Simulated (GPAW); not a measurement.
## BN: converging an optical spectrum

Aim: the local-field cutoff that the static response and the spectrum of BN need.

Method: DFT, PBE, plane-wave PAW (GPAW data sets), scalar-relativistic, RPA, optical limit, in GPAW 26.7.0.

The database entry behind the starting cell differs from later determinations by our own check (about 0.3 % short, minor phase), so it need not match the best structure at ambient conditions.

### 1. Starting point

Symmetry: P6_3/mmc, No. 194, hexagonal system. Conventional cell: a = 2.498 Å, b = 2.498 Å, c = 6.636 Å, α = 90.00°, β = 90.00°, γ = 120.00°. N has 3 B at 1.44 Å nearest. Nearest to B lie 3 N at 1.44 Å. Farther neighbours and most contacts between anions are not listed.

Structure file:

```cif
data_structure
_symmetry_space_group_name_H-M 'P6_3/mmc'
_symmetry_Int_Tables_number 194
_cell_length_a 2.4982
_cell_length_b 2.4982
_cell_length_c 6.6357
_cell_angle_alpha 90.000
_cell_angle_beta 90.000
_cell_angle_gamma 120.000
_cell_volume 35.87
loop_
_atom_site_label
_atom_site_type_symbol
_atom_site_symmetry_multiplicity
_atom_site_Wyckoff_symbol
_atom_site_fract_x
_atom_site_fract_y
_atom_site_fract_z
_atom_site_occupancy
N1 N 2 d 0.66667 0.33333 0.25000 1
B1 B 2 c 0.66667 0.33333 0.75000 1
```

### 2. Spectrum

Local fields come from the short-wavelength part of the response; the cutoff sets how many plane waves describe it.

df.py reads:

```python
from gpaw.response.df import DielectricFunction

df = DielectricFunction('full.gpw', frequencies={'type': 'nonlinear', 'domega0': 0.03, 'omega2': 8},
                        ecut=15,
                        eta=0.12,
                        nbands=30,
                        txt='df.txt')
for direction in ['x']:
    df.get_dielectric_function(xc='RPA', direction=direction, filename=f'df_{direction}.csv')
```

On the command line:

```bash
$ OMP_NUM_THREADS=1 python df.py
```

Numbers of over 12 decimals in the logs are rounded to 6 here.

The log of the run:

```text
Using integrator: PointIntegrator
NonLinearFrequencyDescriptor(from 0.000 to 53.918 eV, 475 points)
Nonperiodic BCs:  [False False False]
Using integrator: PointIntegrator
NonLinearFrequencyDescriptor(from 0.000 to 53.918 eV, 475 points)
Nonperiodic BCs:  [False False False]

Calculating chi0 body with:
    Ground state adapter containing:
    Number of spins: 1
    Number of kpoints: 1125
    Number of irreducible kpoints: 119
    Number of completely occupied states: 8
    Number of partially occupied states: 8

    Linear response parametrization:
    q_c: [0.0, 0.0, 0.0]
[...]
Calculating chi0 optical extensions with:
    Ground state adapter containing:
    Number of spins: 1
    Number of kpoints: 1125
    Number of irreducible kpoints: 119
    Number of completely occupied states: 8
    Number of partially occupied states: 8

    Linear response parametrization:
    Number of frequency points: 475
    Planewave cutoff: 15.0
    Number of bands: 30
    Number of planewaves: 5
    Broadening (eta): 0.12
Integrating chi0 head and wings.

Symmetries of q_c:
    Direct symmetries (Uq -> q): 12
    Indirect symmetries (TUq -> q): 0
In total 12 allowed symmetries.

119 groups of equivalent kpoints. 89.422222% reduction.

Integral kind: spectral function wings
```

Elapsed: 7.3 s, on 1 thread of Arm Neoverse V2, shared host; peak memory 0.21 GiB.

Values under the direct gap are tails of Lorentzian lines. Table of Im ε, E ∥ x by photon energy; read off at these points:

| photon energy (eV) | Im ε, E ∥ x |
| --- | --- |
| 0.00 | 0 |
| 0.50 | 0.00940 |
| 1.00 | 0.0197 |
| 1.50 | 0.0320 |
| 2.00 | 0.0481 |
| 2.50 | 0.0713 |
| 3.00 | 0.109 |
| 3.50 | 0.180 |
| 4.00 | 0.358 |
| 4.50 | 1.44 |
| 5.00 | 6.21 |
| 5.50 | 8.31 |
| 5.87 | 12.4 |
| 6.00 | 10.3 |
| 6.50 | 5.07 |
| 7.00 | 2.75 |
| 7.50 | 2.76 |
| 8.00 | 1.23 |
| 8.50 | 1.28 |
| 9.00 | 1.05 |
| 9.50 | 0.650 |
| 10.00 | 0.721 |
| 10.50 | 0.692 |
| 11.00 | 0.784 |
| 11.50 | 0.867 |
| 12.00 | 0.896 |
| 12.50 | 1.04 |
| 13.00 | 4.00 |
| 13.50 | 7.06 |

The Im ε, E ∥ x has its highest peak at 5.87 eV. 

### 3. Local-field cutoff

This series holds local fields. The dielectric matrix grows with this cutoff, and its cost grows faster.

df.py: that of step 2 with these lines changed.

```diff
@@ -3,3 +3,3 @@
 df = DielectricFunction('full.gpw', frequencies={'type': 'nonlinear', 'domega0': 0.03, 'omega2': 8},
-                        ecut=15,
+                        ecut=25,
                         eta=0.12,
```

The other runs of the series differ from it in this setting alone.

| local-field cutoff | electronic dielectric constant ε∞ along x | against the last (%) | main peak (eV) | curve against the last (%) | time | memory (GiB) |
| --- | --- | --- | --- | --- | --- | --- |
| 15 eV | 4.835 | +6.13 | 5.86 | 15.0 | 7.3 s | 0.21 |
| 25 eV | 4.835 | +6.13 | 5.86 | 15.0 | 7.4 s | 0.21 |
| 35 eV | 4.79 | +5.14 | 5.87 | 12.3 | 7.8 s | 0.21 |
| 90 eV | 4.603 | +1.04 | 5.90 | 4.2 | 8.3 s | 0.29 |
| 110 eV | 4.588 | +0.70 | 5.90 | 2.7 | 9.4 s | 0.35 |
| 140 eV | 4.556 | +0.00 | 5.90 | 0.0 | 11 s | 0.62 |

The curve's departure is the area between Im ε of a run and of the last, over the area under the last, as far as both reach. Times are for 1 thread of Arm Neoverse V2, shared host.

The runs together. Table of Im ε by photon energy; read off at these points:

| photon energy (eV) | 15 eV | 90 eV | 140 eV |
| --- | --- | --- | --- |
| 0.00 | 0 | 0 | 0 |
| 0.50 | 0.00940 | 0.00847 | 0.00841 |
| 1.00 | 0.0197 | 0.0177 | 0.0176 |
| 1.50 | 0.0320 | 0.0287 | 0.0285 |
| 2.00 | 0.0481 | 0.0430 | 0.0428 |
| 2.50 | 0.0713 | 0.0635 | 0.0631 |
| 3.00 | 0.109 | 0.0961 | 0.0955 |
| 3.50 | 0.180 | 0.157 | 0.156 |
| 4.00 | 0.358 | 0.307 | 0.304 |
| 4.50 | 1.44 | 1.17 | 1.16 |
| 5.00 | 6.21 | 5.07 | 5.02 |
| 5.50 | 8.31 | 7.15 | 7.11 |
| 5.87 | 12.4 | 11.8 | 11.8 |
| 5.92 | 12.2 | 11.8 | 11.9 |
| 6.00 | 10.3 | 10.4 | 10.5 |
| 6.50 | 5.07 | 5.05 | 5.07 |
| 7.00 | 2.75 | 2.84 | 2.86 |
| 7.50 | 2.76 | 2.80 | 2.81 |
| 8.00 | 1.23 | 1.23 | 1.22 |
| 8.50 | 1.28 | 1.27 | 1.26 |
| 9.00 | 1.05 | 1.07 | 1.05 |
| 9.50 | 0.650 | 0.635 | 0.620 |
| 10.00 | 0.721 | 0.729 | 0.679 |
| 10.50 | 0.692 | 0.693 | 0.654 |
| 11.00 | 0.784 | 0.764 | 0.713 |
| 11.50 | 0.867 | 0.829 | 0.775 |
| 12.00 | 0.896 | 0.792 | 0.752 |
| 12.50 | 1.04 | 0.873 | 0.802 |
| 13.00 | 4.00 | 3.05 | 2.66 |
| 13.50 | 7.06 | 6.06 | 5.26 |

From 110 eV on, the result stays within 1 % of the last run, at 82 % of its time. The whole curve is within 5 % from 90 eV on.

### 4. Summary of results

| Item | Value |
| --- | --- |
| local-field cutoff | 110 eV (4.588, 9.4 s) |

What this shows: Settings that hold the static response within 1 %: local-field cutoff: 110 eV. The cheapest run is off by 6.1 %. For the whole curve within 5 %: local-field cutoff: 90 eV. The other settings weren't varied here. Convergence concerns the numerics only. Excitons and phonon-assisted transitions are missing; PBE gaps are as a rule too small, which pulls the onset down and ε∞ up. The sum runs over mesh points, so small or evenly spaced maxima can still be ripples of the mesh. The local-field cutoff is low, so local fields may not be converged.

[Machine, clock and banner lines and Python warnings are left out of the logs.]

[Logs are printed without paths, hosts, clocks, repeated set-up lines and the standing remarks that a program may print on its own settings, such as how far it seeks lower states.]

[Hosts, paths, dates, database ids (printed as entryN), source tags and the programs' standing remarks are cut or masked in the printed files.]
